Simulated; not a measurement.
# KMgH3 (Pm-3m): the dielectric response by several routes

Aim: the electronic dielectric constant of KMgH3 (Pm-3m) by perturbation theory, a sum over states and the RPA step of G0W0.

Calculated with an electronic-structure code; linear response on LDA, plane waves, PAW.

### Step 1. The starting structure

Symmetry: Pm-3m, No. 221, cubic system. The conventional cell has a = 4.025 Å, b = 4.025 Å, c = 4.025 Å, α = 90.00°, β = 90.00°, γ = 90.00°. Nearest to K lie 12 H at 2.85 Å. Mg has 6 H at 2.01 Å nearest. Nearest to H lie 2 Mg at 2.01 Å and 8 H at 2.85 Å and 4 K at 2.85 Å. Farther neighbours are not listed.

The cell and positions come from the Crystallography Open Database and are kept as given unless a step says otherwise. The default PAW set here is soft_2. Its files were made with PBE.

### Step 2. Response to a homogeneous field

The response to a uniform field gives ε∞, a yardstick for the screening that GW builds on its mesh.

This step: dielectric response by perturbation theory, LDA, plane waves, PAW.

Input file input.yaml:

```yaml
crystal:
  lattice:
    - [4.025, 0.0, 0.0]
    - [0.0, 4.025, 0.0]
    - [0.0, 0.0, 4.025]
  atoms:
    - { symbol: K, position: [0.0, 0.0, 0.0] }
    - { symbol: Mg, position: [0.5, 0.5, 0.5] }
    - { symbol: H, position: [0.0, 0.5, 0.5] }
    - { symbol: H, position: [0.5, 0.0, 0.5] }
    - { symbol: H, position: [0.5, 0.5, 0.0] }
kpoints:
  mp_grid: { grid: [6, 6, 6] }
hamiltonian:
  xc: lda
scf:
  occupations: { method: fixed }
dielectric: {}
```

Run with:

```bash
$ dft run input.yaml --threads 3 --pin off --max-ram 92160MiB --backend cuda --events-out ev --progress --plain --runs-dir out --devices 1 --max-vram 13GiB
```

Numbers of over 12 decimals in the logs are rounded to 6 here.

The program printed:

```text
GPUs: using 1 of 1 available (devices: 1).
Engine: dft, x86_64-unknown-linux-gnu
Pseudopotentials: kind: paw
Pseudopotential: K, paw, valence charge 9, recommended cutoff 420 eV (normal), K.paw
Pseudopotential: Mg, paw, valence charge 10, recommended cutoff 420 eV (normal), Mg.paw
Pseudopotential: H, paw, valence charge 1, recommended cutoff 420 eV (normal), H.paw
Functional definition: SPW92
  exchange = slater_x
  correlation = pw_c
device memory: the entry about to start is reckoned to put 1.0 GiB on a device that reports 64.3 GiB free (of which the cap on the GPU budget leaves the run 13.0 GiB)
GPU FFT provider: cuFFT
GPU libraries: cuBLAS 13.8.2, cuFFT 12.4.0, cuSOLVER 12.3.4
Crystal: 5 atoms, lattice volume = 65.208 Å³
Basis set: ecut = 420 eV, 1309 PW (Γ), exchange–correlation on 54×54×54 points (8 copies of the dense FFT grid, shifted against one another)
Bands: 16, of which v1, the nominal top of the filled ones, is band 11 counted from 1 (10 counted from 0)
Symmetry: 48 space group operations
k-points: 40 of 216 (irreducible under 8 space group operations, time reversal used)
Non-local potential: K, projectors of the file, l = 0: 3, l = 1: 2, l = 2: 2
Non-local potential: Mg, projectors of the file, l = 0: 3, l = 1: 2, l = 2: 1
Non-local potential: H, projectors of the file, l = 0: 2, l = 1: 1
PAW form: soft (Blöchl's): semilocal exchange-correlation on the pseudo side does not see the compensation charge
PAW frozen core: K, regenerated for the run's functional, and the local potential with it (the file was generated under x = pbe(κ = 0.804, μ = 0.219515), c = pbe(β = 0.066725))
PAW frozen core: Mg, regenerated for the run's functional, and the local potential with it (the file was generated under x = pbe(κ = 0.804, μ = 0.219515), c = pbe(β = 0.066725))
PAW one-centre angular grid: K, 110 points (default); XC on 64 Gauss nodes
PAW one-centre angular grid: Mg, 110 points (default); XC on 64 Gauss nodes
PAW one-centre angular grid: H, 110 points (default); XC on 64 Gauss nodes
Initial density: superposition of atomic densities (neutral atoms: chi_scale 0, normalization atom), corrected by the library's trained network
Initial wavefunctions: pseudopotential atomic-orbital guess
GPU buffer pool allocated for 19683 grid points (all kernels)
GPU transforms: local potential and band sums: pruned to the plane-wave sphere, on 27×27×27
Functional: x = slater, c = lda
SCF iter   1: F=—  HF=-3446.312768 eV  |F-HF|=—  |Δ(HF+E_count)|=         —  Δρ=1.16e-2  dr2=6.45e-2  ethr=1.77e-3  ⟨swp⟩=4.0  Hψ=3056  notcnv=0  defer=97
preconditioner: auto → Resta (q_TF=auto, 2.276 Å⁻¹)  ε∞=2.4  [insulator: Δε(μ)=1.909 eV  Ē_g=13.391 eV  n_scr=18 (ndim 8)  ℏωp=15.9 eV  f_vac=0.000  ε∞_Penn≈2.4]
SCF iter   2: F=—  HF=-3446.290127 eV  |F-HF|=—  |Δ(HF+E_count)|=   2.26e-2  Δρ=5.05e-3  dr2=1.30e-2  ethr=2.93e-4  ⟨swp⟩=1.3  Hψ=995  notcnv=0  defer=97
SCF iter   3: F=—  HF=-3446.285087 eV  |F-HF|=—  |Δ(HF+E_count)|=   5.04e-3  Δρ=4.02e-4  dr2=5.04e-5  ethr=5.93e-5  ⟨swp⟩=2.0  Hψ=832  notcnv=0  defer=114
SCF iter   4: F=—  HF=-3446.285083 eV  |F-HF|=—  |Δ(HF+E_count)|=   4.05e-6  Δρ=5.50e-5  dr2=1.31e-6  ethr=2.29e-7  ⟨swp⟩=2.6  Hψ=1093  notcnv=0  defer=73
SCF iter   5: F=—  HF=-3446.285156 eV  |F-HF|=—  |Δ(HF+E_count)|=   7.34e-5  Δρ=1.69e-5  dr2=1.15e-7  ethr=5.94e-9  ⟨swp⟩=2.0  Hψ=1058  notcnv=0  defer=40
SCF iter   6: F=—  HF=-3446.285156 eV  |F-HF|=—  |Δ(HF+E_count)|=   5.49e-8  Δρ=2.24e-6  dr2=4.25e-9  ethr=5.25e-10  ⟨swp⟩=2.0  Hψ=920  notcnv=0  defer=40
SCF iter   7: F=-3446.285156 eV  HF=-3446.285156 eV  |F-HF|=7.00e-11  |Δ(HF+E_count)|=   1.26e-9  Δρ=4.37e-7  dr2=7.36e-11  ethr=1.00e-12  ⟨swp⟩=6.0  Hψ=3206  notcnv=0
SCF 1 converged in 7 iterations: F = -3446.285156 eV  dr2 = 7.36e-11
  greatest PAW one-centre occupation: 1.000 electrons in one spin orbital (limit 2), on the Mg atom at site 1 (counted from 0), in its partial waves of l = 0
the response reads at least the filled bands of the reference SCF and the lowest empty band at each k-point, and that SCF's band table does not vouch for those bands. The notice of the band table in this run's record says why
device memory: the entry about to start is reckoned to put 0.1 GiB on a device that reports 61.9 GiB free (of which the cap on the GPU budget leaves the run 13.0 GiB)
device memory: the entry about to start is reckoned to put 0.7 GiB on a device that reports 61.5 GiB free (of which the cap on the GPU budget leaves the run 13.0 GiB)
DFPT response loops at Γ: preconditioner auto → none (the input reference at scf.mixing.eps_inf says where Resta's filter doesn't serve); β = 0.50; Broyden in place of MSR1
── the response to a field inside a basis, on 6×6×6 k-points: an SCF that follows is theirs, and a resumed run solves both again ──
device memory: the entry about to start is reckoned to put 0.2 GiB on a device that reports 59.7 GiB free (of which the cap on the GPU budget leaves the run 13.0 GiB)
GPU FFT provider: cuFFT
GPU libraries: cuBLAS 13.8.2, cuFFT 12.4.0, cuSOLVER 12.3.4
Bands: 12, of which v1, the nominal top of the filled ones, is band 11 counted from 1 (10 counted from 0)
k-points: 10 of 216
Initial density: handed on by an earlier stage of this run
Initial wavefunctions: pseudopotential atomic-orbital guess (no wavefunctions were taken with the density)
GPU buffer pool allocated for 19683 grid points (all kernels)
GPU transforms: band sums: pruned to the plane-wave sphere, on 27×27×27
Eigensolver: Dense (10 Hₖ)
SCF iter   1: F=—  HF=-3446.284391 eV  |F-HF|=—  |Δ(HF+E_count)|=         —  Δρ=2.07e-4  dr2=5.26e-6  ethr=1.00e-1
preconditioner: auto → Resta (q_TF=auto, 2.276 Å⁻¹)  ε∞=2.9  [insulator: Δε(μ)=2.819 eV  Ē_g=11.531 eV  n_scr=18 (ndim 8)  ℏωp=15.9 eV  f_vac=0.000  ε∞_Penn≈2.9]
SCF iter   2: F=—  HF=-3446.284393 eV  |F-HF|=—  |Δ(HF+E_count)|=   1.74e-6  Δρ=1.06e-4  dr2=1.33e-6  ethr=2.39e-8
SCF iter   3: F=-3446.284394 eV  HF=-3446.284394 eV  |F-HF|=1.78e-9  |Δ(HF+E_count)|=   7.64e-7  Δρ=5.16e-6  dr2=9.21e-9  ethr=6.04e-9
SCF 1 converged in 3 iterations: F = -3446.284394 eV  dr2 = 9.21e-9
  greatest PAW one-centre occupation: 1.000 electrons in one spin orbital (limit 2), on the Mg atom at site 1 (counted from 0), in its partial waves of l = 1
device memory: the entry about to start is reckoned to put 0.1 GiB on a device that reports 57.0 GiB free (of which the cap on the GPU budget leaves the run 13.0 GiB)
device memory: the entry about to start is reckoned to put 1.0 GiB on a device that reports 57.0 GiB free (of which the cap on the GPU budget leaves the run 12.9 GiB)
DFPT response loops at Γ: mixed as the last ones told, above
SCF converged after 7 iterations
Free energy (F): -3446.285156 eV
Harris-Foulkes:  -3446.285156 eV  (|F-HF|=7.00e-11)
Internal energy: -3446.285156 eV  (E = F + TS)
E sigma→0 (E₀):  -3446.285156 eV
Fermi energy:    2.974630 eV
--- Per-component energies (eV) ---
  E_band       = -474.808925
  E_kinetic    = 369.126752
  E_local      = -2262.696037  (includes V_loc(G=0)·N_el)
  E_nonlocal   = 115.227453
  E_hartree    = 799.843889
  E_xc         = -188.212416
  E_vxc        = -235.486755  (∫ρ·V_xc dr)
  E_paw        = -1015.103242  (= ΣΔE_a)
  E_vpaw       = -60.665314  (= ΣTr[D̂ρ^β])
  E_aug_tail   = -0.003154  (compensation charges beyond the density's cutoff)
  E_ewald      = -1264.876380
  E_core_change = 0.407979  (= ΣΔE_core)
  E_smearing   = -0.000000  (= −TS)
  E_closure    = -0.000000  (closes the sum)
  Σ components = -3446.285156   (vs F -3446.285156, Δ=0.00e0)
--- Band table (eV; the first three rows and the last of 40) ---
  k-point 0: bands = [... 7 lower, -9.4530, -2.6508, 2.4807, 2.4807, 8.4657, 8.4657, 8.4657, 10.8138, ... 1 higher]
  k-point 1: bands = [... 7 lower, -9.4476, -2.3831, 2.0352, 2.5896, 8.3631, 8.3631, 8.6227, 10.1055, ... 1 higher]
  k-point 2: bands = [... 7 lower, -9.4367, -1.6611, 0.9686, 2.8342, 8.1459, 8.1459, 8.9982, 9.3969, ... 1 higher]
  k-point 39: bands = [... 7 lower, -9.5973, 0.8146, 0.8146, 0.8146, 5.0316, 8.3310, 8.3310, 8.3310, ... 1 higher]
--- Dielectric response (ions clamped): 3 representative field directions + reference, inside a basis on a mesh of 216 k-points (Σ response iterations 12) ---
  ε∞ (high-frequency dielectric tensor):
        3.785962    -0.000000     0.000000
       -0.000000     3.785962     0.000000
        0.000000     0.000000     3.785962
  Born effective charges Z* (e; rows j = field, columns β = displacement):
    site 0:
         0.98158    0.00000    0.00000
        -0.00000    0.98158   -0.00000
         0.00000   -0.00000    0.98158
    site 1:
         1.90327   -0.00000    0.00000
         0.00000    1.90327    0.00000
         0.00000    0.00000    1.90327
    site 2:
        -1.26058   -0.00000    0.00000
        -0.00000   -0.81213   -0.00000
        -0.00000   -0.00000   -0.81213
    site 3:
        -0.81213    0.00000    0.00000
        -0.00000   -1.26058   -0.00000
         0.00000   -0.00000   -0.81213
    site 4:
        -0.81213   -0.00000    0.00000
        -0.00000   -0.81213   -0.00000
         0.00000   -0.00000   -1.26058
  Z* charge neutrality: 9.835e-4 e pre-enforcement
  solved inside a basis spanned on kpoints, on 6×6×6 k-points, its susceptibility summed on 10×10×10: ε∞ is read to err by 8.5e-3, Z* by 1.1e-2 e (field_mesh: kpoints solves on kpoints); Z* is corrected for what the basis lacks
```

Wall time 16 s (1 × NVIDIA H100 80GB HBM3 (shared by 6 runs) with 3 threads of AMD EPYC 7R13 (Zen 3), shared host); peak memory 1.1 GiB; 13 s of CPU time.

Numbers from this step:

```yaml
stated_error_of_eps_infinity: 0.0085
```

One over ε∞ averages 0.26, near the quarter of exact exchange in PBE0.

High-frequency dielectric tensor:

```
3.79 0.00 0.00
0.00 3.79 0.00
0.00 0.00 3.79
```

Born effective charge (e), principal values of the symmetric part by kind of site:

| atom | atoms with these values | low | middle | high | mean |
| --- | --- | --- | --- | --- | --- |
| K1 | 1 | 0.98 | 0.98 | 0.98 | 0.98 |
| Mg2 | 1 | 1.90 | 1.90 | 1.90 | 1.90 |
| H3 | 3 | -1.26 | -0.81 | -0.81 | -0.96 |

In full for Mg2:

```
1.90 0.00 0.00
0.00 1.90 0.00
0.00 0.00 1.90
```

### Step 3. Independent-particle spectrum

The independent-particle spectrum shows where the oscillator strength lies, before excitons and local fields.

This step: independent-particle optics on LDA, plane waves, PAW.

input.yaml: that of step 2 with these lines changed.

```diff
@@ -17,2 +17,4 @@
   occupations: { method: fixed }
-dielectric: {}
+  n_extra_bands: 44
+output:
+  optics: { e_range: [0, 25], de: 0.1, sigma: 0.2 }
```

The program printed:

```text
[...]
GPUs: using 1 of 1 available (devices: 1).
[...]
GPU FFT provider: cuFFT
GPU libraries: cuBLAS 13.8.2, cuFFT 12.4.0, cuSOLVER 12.3.4
Crystal: 5 atoms, lattice volume = 65.208 Å³
Basis set: ecut = 420 eV, 1309 PW (Γ)
Bands: 55, of which v1, the nominal top of the filled ones, is band 11 counted from 1 (10 counted from 0)
Symmetry: 48 space group operations
[...]
k-points: 20 of 216
[...]
GPU buffer pool allocated for 19683 grid points (all kernels)
[...]
SCF iter   1: F=—  HF=-3446.312346 eV  |F-HF|=—  |Δ(HF+E_count)|=         —  Δρ=1.14e-2  dr2=6.08e-2  ethr=1.77e-3  ⟨swp⟩=4.0  Hψ=3931  notcnv=0  defer=805
[...]
SCF iter   8: F=-3446.285156 eV  HF=-3446.285156 eV  |F-HF|=9.09e-13  |Δ(HF+E_count)|=  1.72e-10  Δρ=5.34e-8  dr2=9.43e-13  ethr=1.00e-12  ⟨swp⟩=12.8  Hψ=8381  notcnv=0
SCF 1 converged in 8 iterations: F = -3446.285156 eV  dr2 = 9.43e-13
[...]
Optics k sum: 0 of 20 k-points
Optics k sum: 1 of 20 k-points
[...]
Optics k sum: 20 of 20 k-points
[...]
SCF converged after 8 iterations
Free energy (F): -3446.285156 eV
[...]
Internal energy: -3446.285156 eV  (E = F + TS)
E sigma→0 (E₀):  -3446.285156 eV
Fermi energy:    2.974630 eV
[...]
--- Band table (eV; the first three rows and the last of 20) ---
  k-point 0: bands = [... 7 lower, -9.4530, -2.6508, 2.4807, 2.4807, 8.4657, 8.4657, 8.4657, 10.8138, ... 40 higher]
  k-point 1: bands = [... 7 lower, -9.4476, -2.3831, 2.0352, 2.5896, 8.3631, 8.3631, 8.6227, 10.1055, ... 40 higher]
  k-point 2: bands = [... 7 lower, -9.4367, -1.6611, 0.9686, 2.8342, 8.1459, 8.1459, 8.9982, 9.3969, ... 40 higher]
  k-point 19: bands = [... 7 lower, -9.5973, 0.8146, 0.8146, 0.8146, 5.0316, 8.3310, 8.3310, 8.3310, ... 40 higher]
```

Elapsed: 9.8 s, on 1 × NVIDIA H100 80GB HBM3 (shared by 6 runs) with 3 threads; peak memory 1.1 GiB; 19 s of CPU time.

This step gave:

| Quantity | Value |
| --- | --- |
| ε∞ without local fields (xx, yy, zz) | 3.956, 3.956, 3.956 |
| electrons in the f-sum (xx, yy, zz) | 13.52, 13.52, 13.52 |
| bands in the explicit sum (the static value is completed to all bands) | 55 |

The sum gives ε∞ = 3.96 without local fields.

Independent particles, no local fields, Gaussian width 0.2 eV. The ε₂, xx=yy=zz by photon energy; read off at these points:

photon energy (eV), ε₂, xx=yy=zz and a bar:
```
     3.50        0.0 
     4.00        0.0 
     4.50        1.0 ##
     5.00        9.6 #######################
     5.30       12.6 ##############################
     5.50       10.3 #########################
     6.00        7.6 ##################
     6.50        5.0 ############
     7.00        3.6 ########
     7.50        3.6 #########
     8.00        2.6 ######
     8.50        1.9 #####
     9.00        1.2 ###
     9.50        0.9 ##
    10.00        0.9 ##
    10.50        0.8 ##
    11.00        0.9 ##
    11.50        0.8 ##
    12.00        0.8 ##
    12.50        0.7 ##
    13.00        0.3 #
    13.50        0.5 #
    14.00        0.2 
    14.50        0.2 #
    15.00        0.2 
    15.50        0.2 #
    16.00        0.4 #
    16.50        0.6 ##
    17.00        0.6 #
    17.50        0.8 ##
    18.00        1.2 ###
    18.50        0.9 ##
    19.00        1.0 ##
    19.50        0.7 ##
    20.00        0.5 #
    20.50        0.8 ##
    21.00        1.1 ###
    21.50        1.1 ###
    22.00        1.2 ###
    22.50        1.9 #####
    22.70        2.0 #####
    23.00        1.6 ####
    23.50        0.3 #
    24.00        0.4 #
    24.50        0.3 #
    25.00        0.3 #
```

The loss function, xx=yy=zz has structure finer than the step of the table below, so its rows give means over 0.5 eV, whole bins alone (the curve runs from 0 to 25 eV). Peaks (eV: height): 12.70: 1.86, 19.50: 0.880, 23.70: 3.01.

Independent particles, no local fields, Gaussian width 0.2 eV. Table of loss function, xx=yy=zz by photon energy; means over each step:

photon energy (eV), loss function, xx=yy=zz and a bar:
```
      3.5       0.00 
      4.0       0.00 
      4.5       0.01 
      5.0       0.05 
      5.5       0.10 #
      6.0       0.13 #
      6.5       0.19 ##
      7.0       0.26 ###
      7.5       0.28 ###
      8.0       0.32 ###
      8.5       0.40 ####
      9.0       0.58 ######
      9.5       0.97 ###########
     10.0       1.16 #############
     10.5       1.18 #############
     11.0       1.03 ###########
     11.5       1.18 #############
     12.0       1.07 ############
     12.5       1.47 ################
     13.0       1.28 ##############
     13.5       1.00 ###########
     14.0       0.55 ######
     14.5       0.32 ###
     15.0       0.23 ##
     15.5       0.18 ##
     16.0       0.22 ##
     16.5       0.32 ####
     17.0       0.32 ###
     17.5       0.31 ###
     18.0       0.45 #####
     18.5       0.55 ######
     19.0       0.60 #######
     19.5       0.78 ########
     20.0       0.40 ####
     20.5       0.41 ####
     21.0       0.43 #####
     21.5       0.56 ######
     22.0       0.48 #####
     22.5       0.48 #####
     23.0       0.56 ######
     23.5       1.86 ####################
     24.0       2.75 ##############################
     24.5       2.37 ##########################
```

[end of part 1 of 2]

[Paths, hosts, dates, memory and timing lines, banners, echoed tables and standing remarks are left out of the program output.]

[Logs are printed without paths, hosts, clocks, repeated set-up lines and the standing remarks that a program may print on its own settings, such as how far it seeks lower states.]

[Runs of the session that timed out or met a known fault of the program may be left out.]

[Cells called generated may have been cut or substituted from an entry of the Crystallography Open Database or the Materials Project.]

[Hosts, paths, dates, database ids (printed as entryN), source tags and the programs' standing remarks are cut or masked in the printed files.]
